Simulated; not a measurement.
# MoS3 (model structure): convergence and level of theory in optics, part 2 of 2

Aim: to see which settings the spectrum of MoS3 (model structure) depends on, and what each costs. The cell was made here by substitution or stacking, whether or not such a phase is known. It was built so: All O replaced by S and W replaced by Mo in the Pm-3m structure of WO3.

DFT, PBE, plane-wave PAW, default files, scalar-relativistic, independent-particle optical response without local fields.

So far. Step 4 (Sum at the mesh points, 9×9×9): The Drude plasma energy along the first axis goes from 4.65 to 4.24 eV, in 25 % of the base run's time. Step 5 (Norm-conserving files): The conductivity's main peak above 1 eV stays at 1.29 eV and the Drude plasma energy along the first axis stays at 4.65 eV, at 2.6 times the base run's time.

## Step 6: All-electron LAPW

The same functional with all electrons and no frozen core.

This step: DFT, PBE, all-electron LAPW, scalar-relativistic, independent-particle optical response without local fields.

input.yaml

```yaml
crystal:
  lattice:
    - [4.6861627463, 0.0, 0.0]
    - [0.0, 4.6861627463, 0.0]
    - [0.0, 0.0, 4.6861627463]
  atoms:
    - { symbol: Mo, position: [0.0, 0.0, 0.0] }
    - { symbol: S, position: [0.5, 0.0, 0.0] }
    - { symbol: S, position: [0.0, 0.5, 0.0] }
    - { symbol: S, position: [0.0, 0.0, 0.5] }
kpoints:
  mp_grid: { grid: [6, 6, 6] }
scf:
  occupations: { method: fermi_dirac, width: 0.05 }
hamiltonian:
  xc: pbe
  pseudopotentials: { kind: all_electron, lapw: {} }
output:
  optics:
    e_range: [0, 22]
    de: 0.05
    sigma: 0.15
    drude_damping: 0.1
    nscf_kmesh: { grid: [10, 10, 10] }
    bands: { spectra_wanted_up_to: 22 }
```

The run is started by

```bash
> dft run input.yaml --threads 4 --pin off --max-ram 8192MiB --backend cpu --events-out ev --progress --plain --runs-dir out
```

Numbers of over 12 decimals in the logs are rounded to 6 here.

The program printed:

```text
[...]
Crystal: 4 atoms, lattice volume = 102.909 Å³
Basis set: ecut = 324.369308 eV, 1357 PW (Γ), exchange–correlation at level 2
Bands: 45, of which v1, the nominal top of the filled ones, is band 37 counted from 1 (36 counted from 0)
[...]
k-points: 20 of 216
[...]
SCF 1 converged in 12 iterations: F = -142765.797532 eV  dr2 = 4.69e-12
[...]
SCF converged after 12 iterations
Free energy (F): -142765.797532 eV
[...]
Fermi energy:    5.799622 eV
[...]
(head of the table of spectra)
# intraband_term = drude
# n_periodic_directions = 3
[...]
# f_sum_interband_n_eff(xx yy zz) = 29.128015 29.128015 29.128015
# fermi_ev = 5.790554
# fermi_mp_grid = 10 10 10
# fermi_mp_shift = 0 0 0
# occupation_method = fermi_dirac
# smearing_width_ev = 5e-2
# intraband_participation_number = 430.621695 of 1000 mesh points
# intraband_mesh_spread = 0.639728
# drude_damping_ev = 1e-1
[...]
# drude_plasma_energy_ev(xx yy zz) = 2.878177 2.878177 2.878177
[...]
# f_sum_intraband_n_eff(xx yy zz) = 0.618262 0.618262 0.618262
# f_sum_n_eff(xx yy zz) = 29.746591 29.746591 29.746591 of n_electrons = 74.000000
# n_bands = 99
# n_bands_set_by = photon_energy
# valid_up_to_ev = 33.820815
```

Elapsed: 52 s, on 4 threads of Arm Neoverse V1, shared host; peak memory 0.95 GiB; 3.4 min of CPU time.

Read-outs, printed or worked out from the files:

```
Drude plasma energy, first axis : 2.878 eV
bands summed                    : 99
spectra valid up to             : 33.82 eV
electrons in the f-sum          : 29.75
```

The sum runs over mesh points 0.13 Å⁻¹ apart with no interpolation, so peaks are partly noise of the mesh, and the Drude plasma energy, a sum over the Fermi surface, isn't converged.

The Im ε has structure finer than the step of the table below, so its rows give means over 0.5 eV, whole bins alone (the curve runs from 0.3 to 22 eV). Peaks (eV: height): base run 1.25: 60.3; all-electron LAPW 1.25: 66.2.

The runs together. The Im ε by photon energy; means over each step:

```
photon energy (eV)  base run  all-electron LAPW
               1.0      34.0               36.5
               1.5      34.4               35.6
               2.0      6.89               5.73
               2.5      3.74               4.25
               3.0      3.49               3.06
               3.5      4.19               5.18
               4.0      5.67               5.24
               4.5      5.51               4.86
               5.0      4.34               4.71
               5.5      2.39               2.69
               6.0      1.66               1.70
               6.5      1.63               1.09
               7.0      1.33               1.50
               7.5      1.31               1.48
               8.0      1.74               1.58
               8.5      2.11               2.18
               9.0      3.05               3.02
               9.5      3.32               3.37
              10.0      3.56               3.76
              10.5      2.89               2.89
              11.0      2.87               2.76
              11.5      1.96               1.97
              12.0      1.90               1.83
              12.5      2.22               2.26
              13.0      2.51               2.55
              13.5      3.19               3.19
              14.0      2.50               2.55
              14.5      2.51               2.50
              15.0      2.01               2.03
              15.5      1.45               1.40
              16.0      1.25               1.27
              16.5     0.750              0.742
              17.0     0.608              0.625
              17.5     0.538              0.513
              18.0     0.405              0.415
              18.5     0.312              0.301
              19.0     0.271              0.268
              19.5     0.242              0.245
              20.0     0.237              0.234
              20.5     0.232              0.234
              21.0     0.195              0.180
              21.5     0.178              0.189
```

The Drude plasma energy along the first axis goes from 4.65 to 2.88 eV, at 1.6 times the base run's time. Part of this change is the error of a sum at mesh points without interpolation, not the method.

## Step 7: Cost and result

Times are for 4 threads of Arm Neoverse V1, shared host. The series side by side:

```
no.                                              run  Drude plasma energy, first axis (eV)   time  memory (GiB)
  1                                         spectrum                                 4.649   32 s           1.4
  2  sum at the mesh points, 9×9×9 (k not converged)                                 4.242  7.9 s          0.53
  3                            norm-conserving files                                 4.650   83 s           2.3
  4              all-electron LAPW (k not converged)                                 2.878   52 s          0.95
```

## Step 8: Results

```
main peak of the optical conductivity above 1 eV, first axis : 1.29 eV
Drude plasma energy, first axis                              : 4.65 eV
```

The Drude plasma energy along the first axis moves most in “all-electron LAPW” (-38 %, partly through the sum over k) and “sum at the mesh points, 9×9×9” (-9 %). It changes by under 1 % in “norm-conserving files”. Along x the bare Drude plasma energy is 4.6 eV; Re ε first rises through zero at 0.79 eV, far lower, because interband transitions screen the carriers. Im ε is 15 there, so the loss peak at that energy is weak. Across the runs of step 7 the Drude plasma energy, first axis runs from 2.88 eV (all-electron LAPW (k not converged)) to 4.65 eV (norm-conserving files), while the wall time spans a factor of 11. In the base run ε includes the program's bounded estimate of what the bands above those summed add. The carriers' damping of 0.1 eV is typed, not computed; at 0.8 eV the carriers give 27 % of Im ε along the first axis; the rest comes from the sum over bands, which at low energy also holds close bands and the noise of the mesh. The run has no spin polarisation; magnetic order or correlation, untested here, could change the spectrum. The Fermi-Dirac width of 0.05 eV acts as an electron temperature of 580 K in the carriers' term.

[Logs are printed without paths, hosts, clocks, repeated set-up lines and the standing remarks that a program may print on its own settings, such as how far it seeks lower states.]

[Hosts, paths, dates, database ids (printed as entryN), source tags and the programs' standing remarks are cut or masked in the printed files.]
